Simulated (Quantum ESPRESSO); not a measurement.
# How volume moves the moments of MnGe

Aim: follow moments and order energies of MnGe with volume.

Calculated with Quantum ESPRESSO 7.5; PBE; plane waves with GBRV 1.5 PBE potentials, no spin-orbit coupling.

### Step 1. The structure

The structure is cubic, space group P2_13 (No. 198). Conventional cell: a = 4.725 Å, b = 4.725 Å, c = 4.725 Å, α = 90.00°, β = 90.00°, γ = 90.00°. Nearest to Mn lie 7 Ge at 2.41 to 2.65 Å. Nearest to Ge lie 7 Mn at 2.41 to 2.65 Å. Farther neighbours are not listed.

The cell comes from Materials Project 2023-11-01, a database of computed structures, and need not be the stable phase.

### Step 2. Volume 0.92, ferro ++++

All lengths scale alike; the factor is that of the volume. Atoms keep their fractional places. Seeded atoms are those given a starting moment.

File pw.in:

```
&CONTROL
  calculation = 'scf'
  prefix = 'pwscf'
  outdir = './tmp'
  pseudo_dir = './pseudo'
  disk_io = 'nowf'
  tprnfor = .true.
  tstress = .true.
/
&SYSTEM
  ibrav = 0
  nat = 8
  ntyp = 2
  ecutwfc = 40
  ecutrho = 280
  nbnd = 79
  occupations = 'smearing'
  smearing = 'fd'
  degauss = 0.00367493
  nspin = 2
  starting_magnetization(1) = 0.2333
  starting_magnetization(2) = 0
/
&ELECTRONS
  conv_thr = 1.6d-08
  electron_maxstep = 150
  mixing_beta = 0.3
/
ATOMIC_SPECIES
Mn     54.9380 mn_pbe_v1.5.uspp.F.UPF
Ge     72.6300 ge_pbe_v1.4.uspp.F.UPF
CELL_PARAMETERS angstrom
   4.5954851800    0.0000000000    0.0000000000
   0.0000000000    4.5954851800    0.0000000000
   0.0000000000    0.0000000000    4.5954851800
ATOMIC_POSITIONS crystal
Mn      0.6371118200    0.1371118200    0.3628881800
Mn      0.1371118200    0.3628881800    0.6371118200
Mn      0.3628881800    0.6371118200    0.1371118200
Mn      0.8628881800    0.8628881800    0.8628881800
Ge      0.3423633700    0.8423633700    0.6576366300
Ge      0.8423633700    0.6576366300    0.3423633700
Ge      0.6576366300    0.3423633700    0.8423633700
Ge      0.1576366300    0.1576366300    0.1576366300
K_POINTS automatic
6 6 6 0 0 0
```

Run with:

```sh
$ OMP_NUM_THREADS=1 mpirun -n 4 pw.x -nk 4 -in pw.in > pw.out
```

Output:

```text
Program PWSCF v.7.5 starts

     Message from routine setup:
     using ibrav=0 with symmetry is DISCOURAGED, use correct ibrav instead

     K-points division:     npool     =       4
     Subspace diagonalization in iterative solution of the eigenvalue problem:

     bravais-lattice index     =            0
     lattice parameter (alat)  =       8.6842  a.u.
     unit-cell volume          =     654.9237 (a.u.)^3
     number of atoms/cell      =            8
     number of atomic types    =            2
     number of electrons       =       116.00
     number of Kohn-Sham states=           79
     kinetic-energy cutoff     =      40.0000  Ry
     charge density cutoff     =     280.0000  Ry
     scf convergence threshold =      1.6E-08
     mixing beta               =       0.3000
     number of iterations used =            8  plain     mixing
     Exchange-correlation=  SLA  PW   PBX  PBC
                           (   1   4   3   4   0   0   0)

     celldm(1)=   8.684208  celldm(2)=   0.000000  celldm(3)=   0.000000
     celldm(4)=   0.000000  celldm(5)=   0.000000  celldm(6)=   0.000000

     crystal axes: (cart. coord. in units of alat)
               a(1) = (   1.000000   0.000000   0.000000 )
               a(2) = (   0.000000   1.000000   0.000000 )
               a(3) = (   0.000000   0.000000   1.000000 )

     reciprocal axes: (cart. coord. in units 2 pi/alat)
               b(1) = (  1.000000  0.000000  0.000000 )
               b(2) = (  0.000000  1.000000  0.000000 )
               b(3) = (  0.000000  0.000000  1.000000 )

     PseudoPot. # 1 for Mn read from file:
     mn_pbe_v1.5.uspp.F.UPF
     Pseudo is Ultrasoft + core correction, Zval = 15.0

     PseudoPot. # 2 for Ge read from file:
     ge_pbe_v1.4.uspp.F.UPF
     Pseudo is Ultrasoft + core correction, Zval = 14.0

     atomic species   valence    mass     pseudopotential
     Mn               15.00    54.93800     Mn( 1.00)
     Ge               14.00    72.63000     Ge( 1.00)

     Starting magnetic structure
     atomic species   magnetization
     Mn              0.233
     Ge              0.000

     12 Sym. Ops. (no inversion) found ( 9 have fractional translation)

   Cartesian axes

     site n.     atom                  positions (alat units)
         1        Mn     tau(   1) = (   0.6371118   0.1371118   0.3628882  )
         2        Mn     tau(   2) = (   0.1371118   0.3628882   0.6371118  )
         3        Mn     tau(   3) = (   0.3628882   0.6371118   0.1371118  )
         4        Mn     tau(   4) = (   0.8628882   0.8628882   0.8628882  )
         5        Ge     tau(   5) = (   0.3423634   0.8423634   0.6576366  )
         6        Ge     tau(   6) = (   0.8423634   0.6576366   0.3423634  )
         7        Ge     tau(   7) = (   0.6576366   0.3423634   0.8423634  )
         8        Ge     tau(   8) = (   0.1576366   0.1576366   0.1576366  )

     number of k points=    24  Fermi-Dirac smearing, width (Ry)=  0.0037
                       cart. coord. in units 2pi/alat
        k(    1) = (   0.0000000   0.0000000   0.0000000), wk =   0.0046296
        k(    2) = (   0.0000000   0.0000000   0.1666667), wk =   0.0277778
        k(    3) = (   0.0000000   0.0000000   0.3333333), wk =   0.0277778
        k(    4) = (   0.0000000   0.0000000  -0.5000000), wk =   0.0138889
        k(    5) = (   0.0000000   0.1666667   0.1666667), wk =   0.0555556
        [... 19 further k-points ...]

     Dense  grid:    51867 G-vectors     FFT dimensions: (  48,  48,  48)

     Smooth grid:    22335 G-vectors     FFT dimensions: (  36,  36,  36)

     Check: negative core charge=   -0.000040
     Generating pointlists ...
     new r_m :   0.2106 (alat units)  1.8288 (a.u.) for type    1
     new r_m :   0.2106 (alat units)  1.8288 (a.u.) for type    2

     Initial potential from superposition of free atoms

     starting charge     113.9962, renormalised to     116.0000
     Starting wfcs are   88 randomized atomic wfcs

     Self-consistent Calculation

     iteration #  1     ecut=    40.00 Ry     beta= 0.30
     Davidson diagonalization with overlap
     ethr =  1.00E-02,  avg # of iterations =  4.0

     total energy              =   -1699.20696548 Ry
     estimated scf accuracy    <       1.87083958 Ry

     total magnetization       =     8.11 Bohr mag/cell
     absolute magnetization    =     9.43 Bohr mag/cell

     iteration #  2     ecut=    40.00 Ry     beta= 0.30
     Davidson diagonalization with overlap
     ethr =  1.61E-03,  avg # of iterations =  2.0

     total energy              =   -1699.36862384 Ry
     estimated scf accuracy    <       0.50521790 Ry

     total magnetization       =     8.34 Bohr mag/cell
     absolute magnetization    =     9.80 Bohr mag/cell

     [... further iterations left out ...]

     iteration # 18     ecut=    40.00 Ry     beta= 0.30
     Davidson diagonalization with overlap
     ethr =  3.58E-10,  avg # of iterations =  3.1

     total energy              =   -1699.46320276 Ry
     estimated scf accuracy    <       0.00000007 Ry

     total magnetization       =     5.51 Bohr mag/cell
     absolute magnetization    =     6.48 Bohr mag/cell

     iteration # 19     ecut=    40.00 Ry     beta= 0.30
     Davidson diagonalization with overlap
     ethr =  6.43E-11,  avg # of iterations =  3.4

     Magnetic moment per site  (integrated on atomic sphere of radius R)
     atom   1 (R=0.211)  charge= 13.1130  magn=  1.4241
     atom   2 (R=0.211)  charge= 13.1130  magn=  1.4241
     atom   3 (R=0.211)  charge= 13.1130  magn=  1.4241
     atom   4 (R=0.211)  charge= 13.1130  magn=  1.4241
     atom   5 (R=0.211)  charge= 11.6867  magn= -0.0605
     atom   6 (R=0.211)  charge= 11.6867  magn= -0.0605
     atom   7 (R=0.211)  charge= 11.6867  magn= -0.0605
     atom   8 (R=0.211)  charge= 11.6867  magn= -0.0605

     End of self-consistent calculation

     [... lines left out ...]
     the Fermi energy is    18.1079 ev

!    total energy              =   -1699.46320407 Ry
     estimated scf accuracy    <       0.00000001 Ry
     smearing contrib. (-TS)   =      -0.00453305 Ry
     internal energy E=F+TS    =   -1699.45867102 Ry

     The total energy is F=E-TS. E is the sum of the following terms:
     one-electron contribution =    -703.70850456 Ry
     hartree contribution      =     457.96959447 Ry
     xc contribution           =    -340.61983488 Ry
     ewald contribution        =   -1113.09992605 Ry

     total magnetization       =     5.49 Bohr mag/cell
     absolute magnetization    =     6.47 Bohr mag/cell

     convergence has been achieved in  19 iterations

     Forces acting on atoms (cartesian axes, Ry/au):

     atom    1 type  1   force =     0.00251275    0.00251275   -0.00251275
     atom    2 type  1   force =     0.00251275   -0.00251275    0.00251275
     atom    3 type  1   force =    -0.00251275    0.00251275    0.00251275
     atom    4 type  1   force =    -0.00251275   -0.00251275   -0.00251275
     atom    5 type  2   force =     0.00426381    0.00426381   -0.00426381
     atom    6 type  2   force =     0.00426381   -0.00426381    0.00426381
     atom    7 type  2   force =    -0.00426381    0.00426381    0.00426381
     atom    8 type  2   force =    -0.00426381   -0.00426381   -0.00426381

     Total force =     0.017144     Total SCF correction =     0.000067

     Computing stress (Cartesian axis) and pressure

          total   stress  (Ry/bohr**3)                   (kbar)     P=      156.04
   0.00106071   0.00000000   0.00000000          156.04        0.00        0.00
   0.00000000   0.00106071   0.00000000            0.00      156.04        0.00
   0.00000000   0.00000000   0.00106071            0.00        0.00      156.04

=------------------------------------------------------------------------------=
   JOB DONE.
=------------------------------------------------------------------------------=
```

Elapsed: 57 s, on 4 MPI ranks of Intel Xeon 6975P-C (Granite Rapids), shared host; peak memory 0.67 GiB; 3.8 min of CPU time.

Spin moment in the atom's sphere by atom:

```
atom  spin moment in the atom's sphere (μB)
 Mn1                                   1.42
 Mn2                                   1.42
 Mn3                                   1.42
 Mn4                                   1.42
 Ge5                                  -0.06
 Ge6                                  -0.06
 Ge7                                  -0.06
 Ge8                                  -0.06
```

Read from the output:

```yaml
smearing_term_ts: 0.06168 eV
pressure: 15.60 GPa
magnetization: 5.493 μB
absolute_magnetization: 6.466 μB
final_state: ferromagnetic
```

### Step 3. Volume 0.92, antiferro ++--

Changes to pw.in since step 2:

```diff
@@ -12,6 +12,6 @@
   nat = 8
-  ntyp = 2
+  ntyp = 3
   ecutwfc = 40
   ecutrho = 280
-  nbnd = 79
+  nbnd = 72
   occupations = 'smearing'
@@ -21,3 +21,4 @@
   starting_magnetization(1) = 0.2333
-  starting_magnetization(2) = 0
+  starting_magnetization(2) = -0.2333
+  starting_magnetization(3) = 0
 /
@@ -29,3 +30,4 @@
 ATOMIC_SPECIES
-Mn     54.9380 mn_pbe_v1.5.uspp.F.UPF
+Mn1    54.9380 mn_pbe_v1.5.uspp.F.UPF
+Mn2    54.9380 mn_pbe_v1.5.uspp.F.UPF
 Ge     72.6300 ge_pbe_v1.4.uspp.F.UPF
@@ -36,6 +38,6 @@
 ATOMIC_POSITIONS crystal
-Mn      0.6371118200    0.1371118200    0.3628881800
-Mn      0.1371118200    0.3628881800    0.6371118200
-Mn      0.3628881800    0.6371118200    0.1371118200
-Mn      0.8628881800    0.8628881800    0.8628881800
+Mn1     0.6371118200    0.1371118200    0.3628881800
+Mn1     0.1371118200    0.3628881800    0.6371118200
+Mn2     0.3628881800    0.6371118200    0.1371118200
+Mn2     0.8628881800    0.8628881800    0.8628881800
 Ge      0.3423633700    0.8423633700    0.6576366300
```

Output:

```text
     [... lines left out ...]
Program PWSCF v.7.5 starts
     [... lines left out ...]
     number of atoms/cell      =            8
     [... lines left out ...]
     number of electrons       =       116.00
     number of Kohn-Sham states=           72
     kinetic-energy cutoff     =      40.0000  Ry
     charge density cutoff     =     280.0000  Ry
     scf convergence threshold =      1.6E-08
     [... lines left out ...]
      2 Sym. Ops. (no inversion) found ( 1 have fractional translation)
     [... lines left out ...]
     number of k points=    80  Fermi-Dirac smearing, width (Ry)=  0.0037
     [... lines left out ...]
     iteration # 18     ecut=    40.00 Ry     beta= 0.30
     [... lines left out ...]
     Magnetic moment per site  (integrated on atomic sphere of radius R)
     atom   1 (R=0.211)  charge= 13.1143  magn=  0.9472
     atom   2 (R=0.211)  charge= 13.1143  magn=  0.9472
     atom   3 (R=0.211)  charge= 13.1143  magn= -0.9451
     atom   4 (R=0.211)  charge= 13.1143  magn= -0.9451
     atom   5 (R=0.211)  charge= 11.6845  magn=  0.0010
     atom   6 (R=0.211)  charge= 11.6845  magn=  0.0010
     atom   7 (R=0.211)  charge= 11.6845  magn= -0.0011
     atom   8 (R=0.211)  charge= 11.6845  magn= -0.0011
     [... lines left out ...]
     the Fermi energy is    17.9979 ev
!    total energy              =   -1699.44673185 Ry
     estimated scf accuracy    <       0.00000001 Ry
     smearing contrib. (-TS)   =      -0.00538347 Ry
     [... lines left out ...]
     total magnetization       =     0.00 Bohr mag/cell
     absolute magnetization    =     4.25 Bohr mag/cell
     convergence has been achieved in  18 iterations
     [... lines left out ...]
     Total force =     0.016235     Total SCF correction =     0.000174
     [... lines left out ...]
          total   stress  (Ry/bohr**3)                   (kbar)     P=      130.88
     [... lines left out ...]
```

The job ended after 2.6 min (4 MPI ranks; peak memory 1 GiB; 11 min of CPU time).

Spin moment in the atom's sphere by atom:

```csv
atom,spin moment in the atom's sphere (μB)
Mn1,0.947
Mn2,0.947
Mn3,-0.945
Mn4,-0.945
Ge5,0.001
Ge6,0.001
Ge7,-0.001
Ge8,-0.001
```

Read from the output:

```
smearing term TS       : 0.07325 eV
pressure               : 13.09 GPa
magnetization          : 0 μB
absolute magnetization : 4.249 μB
final state            : antiferromagnetic
```

### Step 4. Volume 0.92, no spin polarisation

File pw.in:

```
&CONTROL
  calculation = 'scf'
  prefix = 'pwscf'
  outdir = './tmp'
  pseudo_dir = './pseudo'
  disk_io = 'nowf'
  tprnfor = .true.
  tstress = .true.
/
&SYSTEM
  ibrav = 0
  nat = 8
  ntyp = 2
  ecutwfc = 40
  ecutrho = 280
  nbnd = 72
  occupations = 'smearing'
  smearing = 'fd'
  degauss = 0.00367493
/
&ELECTRONS
  conv_thr = 1.6d-08
  electron_maxstep = 150
  mixing_beta = 0.3
/
ATOMIC_SPECIES
Mn     54.9380 mn_pbe_v1.5.uspp.F.UPF
Ge     72.6300 ge_pbe_v1.4.uspp.F.UPF
CELL_PARAMETERS angstrom
   4.5954851800    0.0000000000    0.0000000000
   0.0000000000    4.5954851800    0.0000000000
   0.0000000000    0.0000000000    4.5954851800
ATOMIC_POSITIONS crystal
Mn      0.6371118200    0.1371118200    0.3628881800
Mn      0.1371118200    0.3628881800    0.6371118200
Mn      0.3628881800    0.6371118200    0.1371118200
Mn      0.8628881800    0.8628881800    0.8628881800
Ge      0.3423633700    0.8423633700    0.6576366300
Ge      0.8423633700    0.6576366300    0.3423633700
Ge      0.6576366300    0.3423633700    0.8423633700
Ge      0.1576366300    0.1576366300    0.1576366300
K_POINTS automatic
6 6 6 0 0 0
```

Output:

```text
     [... lines left out ...]
Program PWSCF v.7.5 starts
     [... lines left out ...]
     number of atoms/cell      =            8
     [... lines left out ...]
     number of electrons       =       116.00
     number of Kohn-Sham states=           72
     kinetic-energy cutoff     =      40.0000  Ry
     charge density cutoff     =     280.0000  Ry
     scf convergence threshold =      1.6E-08
     [... lines left out ...]
     12 Sym. Ops. (no inversion) found ( 9 have fractional translation)
     [... lines left out ...]
     number of k points=    24  Fermi-Dirac smearing, width (Ry)=  0.0037
     [... lines left out ...]
     iteration # 11     ecut=    40.00 Ry     beta= 0.30
     [... lines left out ...]
     the Fermi energy is    17.9298 ev
!    total energy              =   -1699.44136402 Ry
     estimated scf accuracy    <          3.0E-09 Ry
     smearing contrib. (-TS)   =      -0.00652354 Ry
     [... lines left out ...]
     convergence has been achieved in  11 iterations
     [... lines left out ...]
     Total force =     0.016142     Total SCF correction =     0.000072
     [... lines left out ...]
          total   stress  (Ry/bohr**3)                   (kbar)     P=      106.58
     [... lines left out ...]
```

Run time: 18 s. Hardware: 4 MPI ranks; peak memory 0.48 GiB; 70 s of CPU time.

Numbers from this step:

| Item | Value |
| --- | --- |
| smearing term TS | 0.08876 eV |
| pressure | 10.66 GPa |
| final state | non-magnetic (no spin polarisation) |

### Step 5. Volume 1.08, ferro ++++

Changes to pw.in since step 4:

```diff
@@ -15,3 +15,3 @@
   ecutrho = 280
-  nbnd = 72
+  nbnd = 79
   occupations = 'smearing'
@@ -19,2 +19,5 @@
   degauss = 0.00367493
+  nspin = 2
+  starting_magnetization(1) = 0.2333
+  starting_magnetization(2) = 0
 /
@@ -29,5 +32,5 @@
 CELL_PARAMETERS angstrom
-   4.5954851800    0.0000000000    0.0000000000
-   0.0000000000    4.5954851800    0.0000000000
-   0.0000000000    0.0000000000    4.5954851800
+   4.8477849483    0.0000000000    0.0000000000
+   0.0000000000    4.8477849483    0.0000000000
+   0.0000000000    0.0000000000    4.8477849483
 ATOMIC_POSITIONS crystal
```

Output:

```text
     [... lines left out ...]
Program PWSCF v.7.5 starts
     [... lines left out ...]
     number of atoms/cell      =            8
     [... lines left out ...]
     number of electrons       =       116.00
     number of Kohn-Sham states=           79
     kinetic-energy cutoff     =      40.0000  Ry
     charge density cutoff     =     280.0000  Ry
     scf convergence threshold =      1.6E-08
     [... lines left out ...]
     12 Sym. Ops. (no inversion) found ( 9 have fractional translation)
     [... lines left out ...]
     number of k points=    24  Fermi-Dirac smearing, width (Ry)=  0.0037
     [... lines left out ...]
     iteration # 12     ecut=    40.00 Ry     beta= 0.30
     [... lines left out ...]
     Magnetic moment per site  (integrated on atomic sphere of radius R)
     atom   1 (R=0.211)  charge= 13.2408  magn=  2.2480
     atom   2 (R=0.211)  charge= 13.2408  magn=  2.2480
     atom   3 (R=0.211)  charge= 13.2408  magn=  2.2480
     atom   4 (R=0.211)  charge= 13.2408  magn=  2.2480
     atom   5 (R=0.211)  charge= 11.8741  magn= -0.1211
     atom   6 (R=0.211)  charge= 11.8741  magn= -0.1211
     atom   7 (R=0.211)  charge= 11.8741  magn= -0.1211
     atom   8 (R=0.211)  charge= 11.8741  magn= -0.1211
     [... lines left out ...]
     the Fermi energy is    15.0020 ev
!    total energy              =   -1699.49262405 Ry
     estimated scf accuracy    <          9.7E-09 Ry
     smearing contrib. (-TS)   =      -0.00265165 Ry
     [... lines left out ...]
     total magnetization       =     8.37 Bohr mag/cell
     absolute magnetization    =    10.25 Bohr mag/cell
     convergence has been achieved in  12 iterations
     [... lines left out ...]
     Total force =     0.012481     Total SCF correction =     0.000037
     [... lines left out ...]
          total   stress  (Ry/bohr**3)                   (kbar)     P=      -69.83
     [... lines left out ...]
```

The job ended after 48 s (4 MPI ranks; peak memory 0.68 GiB; 3.2 min of CPU time).

Numbers from this step:

```
smearing term TS       : 0.03608 eV
pressure               : -6.983 GPa
magnetization          : 8.37 μB
absolute magnetization : 10.25 μB
final state            : ferromagnetic
largest moment         : 2.248 μB
```

### Step 6. Trends

The runs not shown differ from these in the moved quantity alone.

States, by row:

```
volume     ferro ++++     antiferro ++--  no spin polarisation
  0.92  ferromagnetic  antiferromagnetic          non-magnetic
  0.96  ferromagnetic  antiferromagnetic          non-magnetic
     1  ferromagnetic  antiferromagnetic          non-magnetic
  1.04  ferromagnetic  antiferromagnetic          non-magnetic
  1.08  ferromagnetic  antiferromagnetic          non-magnetic
```

Table of largest site moment by volume:

| volume (factor) | ferro ++++ (μB) | antiferro ++-- (μB) |
| --- | --- | --- |
| 0.9200 | 1.42 | 0.947 |
| 0.9600 | 1.94 | 1.36 |
| 1.0000 | 2.06 | 1.77 |
| 1.0400 | 2.15 | 2.07 |
| 1.0800 | 2.25 | 2.31 |

Table of energy less that of the parallel start by volume; values in meV a seeded atom:

| volume (factor) | antiferro ++-- | no spin polarisation |
| --- | --- | --- |
| 0.9200 | 56.0 | 74.3 |
| 0.9600 | 83.3 | 125 |
| 1.0000 | 99.9 | 182 |
| 1.0400 | 100 | 239 |
| 1.0800 | 88.7 | 296 |

The energy over the lowest by volume; values in meV an atom:

| volume (factor) | ferro ++++ | antiferro ++-- | no spin polarisation |
| --- | --- | --- | --- |
| 0.9200 | 66.4 | 94.4 | 104 |
| 0.9600 | 21.6 | 63.3 | 84.0 |
| 1.0000 | 0.342 | 50.3 | 91.2 |
| 1.0400 | 0 | 50.2 | 119 |
| 1.0800 | 16.3 | 60.7 | 164 |

### Step 7. Results

* moment, parallel start: 1.42 to 2.25 μB
* states met from these starts: antiferromagnetic and ferromagnetic

The moment of the parallel start goes from 1.42 μB at 0.92 to 2.25 μB at 1.08. One step is far larger than the others, the mark of a change of state, as between low and high spin. The net moment of the cell goes from 5.49 to 8.37 μB. The radius of the spheres follows the nearest distance, so part of the change of the site moments is the spheres'. The largest moment of the start antiferro ++-- lies between 0.947 and 2.31 μB. The start antiferro ++-- lies over the parallel one at every finished point, by 56.0 to 100 meV a seeded atom.

[Logs and program files are shortened in this print: banners, set-up blocks, solver, clock and traceback lines can be left out without a mark of their own.]

[Logs are printed without paths, hosts, clocks, repeated set-up lines and the standing remarks that a program may print on its own settings, such as how far it seeks lower states.]

[Hosts, paths, dates, database ids (printed as entryN), source tags and the programs' standing remarks are cut or masked in the printed files.]

[Where a cell is said to come from a database of computed structures, the database is the Materials Project.]
